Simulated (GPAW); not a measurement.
Planning a run of GPAW 26.7.0 on InF3 (R-3c). The input:

```python
import json
import numpy as np
from gpaw.mpi import world
from gpaw import GPAW

path = [[0.000000, 0.000000, 0.000000],
    [0.062500, 0.062500, 0.062500],
    [0.125000, 0.125000, 0.125000],
    [0.187500, 0.187500, 0.187500],
    [0.250000, 0.250000, 0.250000],
    [0.312500, 0.312500, 0.312500],
    [0.375000, 0.375000, 0.375000],
    [0.437500, 0.437500, 0.437500],
    [0.500000, 0.500000, 0.500000],
    [0.533857, 0.466143, 0.500000],
    [0.567714, 0.432286, 0.500000],
    [0.601571, 0.398429, 0.500000],
    [0.635428, 0.364572, 0.500000],
    [0.669285, 0.330715, 0.500000],
    [0.703141, 0.296859, 0.500000],
    [0.736998, 0.263002, 0.500000],
    [0.770855, 0.229145, 0.500000],
    [0.500000, -0.229145, 0.229145],
    [0.500000, -0.200502, 0.200502],
    [0.500000, -0.171859, 0.171859],
    [0.500000, -0.143215, 0.143215],
    [0.500000, -0.114572, 0.114572],
    [0.500000, -0.085929, 0.085929],
    [0.500000, -0.057286, 0.057286],
    [0.500000, -0.028643, 0.028643],
    [0.500000, 0.000000, 0.000000],
    [0.437500, 0.000000, 0.000000],
    [0.375000, 0.000000, 0.000000],
    [0.312500, 0.000000, 0.000000],
    [0.250000, 0.000000, 0.000000],
    [0.187500, 0.000000, 0.000000],
    [0.125000, 0.000000, 0.000000],
    [0.062500, 0.000000, 0.000000],
    [0.000000, 0.000000, 0.000000],
    [0.045572, -0.045572, 0.000000],
    [0.091143, -0.091143, 0.000000],
    [0.136715, -0.136715, 0.000000],
    [0.182286, -0.182286, 0.000000],
    [0.227858, -0.227858, 0.000000],
    [0.273429, -0.273429, 0.000000],
    [0.319001, -0.319001, 0.000000],
    [0.364572, -0.364572, -0.000000],
    [0.635428, 0.000000, 0.364572],
    [0.618499, 0.000000, 0.381501],
    [0.601571, 0.000000, 0.398429],
    [0.584642, 0.000000, 0.415358],
    [0.567714, 0.000000, 0.432286],
    [0.550785, 0.000000, 0.449215],
    [0.533857, 0.000000, 0.466143],
    [0.516928, 0.000000, 0.483072],
    [0.500000, 0.000000, 0.500000],
    [0.437500, 0.000000, 0.437500],
    [0.375000, 0.000000, 0.375000],
    [0.312500, 0.000000, 0.312500],
    [0.250000, 0.000000, 0.250000],
    [0.187500, 0.000000, 0.187500],
    [0.125000, 0.000000, 0.125000],
    [0.062500, 0.000000, 0.062500],
    [0.000000, 0.000000, 0.000000]]
calc = GPAW('gs.gpw').fixed_density(kpts=path,
    symmetry='off',
    nbands=44,
    convergence={'bands': 40},
    txt='bands.txt')
res = {}
kpts = calc.get_ibz_k_points()
res['kpts'] = kpts
res['eigenvalues'] = [calc.get_eigenvalues(kpt=k) for k in range(len(kpts))]
res['n_electrons'] = calc.get_number_of_electrons()

if world.rank == 0:
    with open('result.json', 'w') as f:
        json.dump(res, f, default=lambda x: x.tolist())
```

```sh
mpirun -n 4 gpaw python run.py
```

**Question.** How long will it take on 4 MPI ranks of Arm Neoverse N1, shared host, and how much memory?

It took 2.7 min; on shared hardware allow 82 s to 5.5 min. Peak host memory was 1.2 GiB.

[Paths, hosts, dates, memory and timing lines, banners, echoed tables and standing remarks are left out of the program output.]

[Logs are printed without paths, hosts, clocks, repeated set-up lines and the standing remarks that a program may print on its own settings, such as how far it seeks lower states.]

[Runs of the session that timed out or met a known fault of the program may be left out.]

[Hosts, paths, dates, database ids (printed as entryN), source tags and the programs' standing remarks are cut or masked in the printed files.]
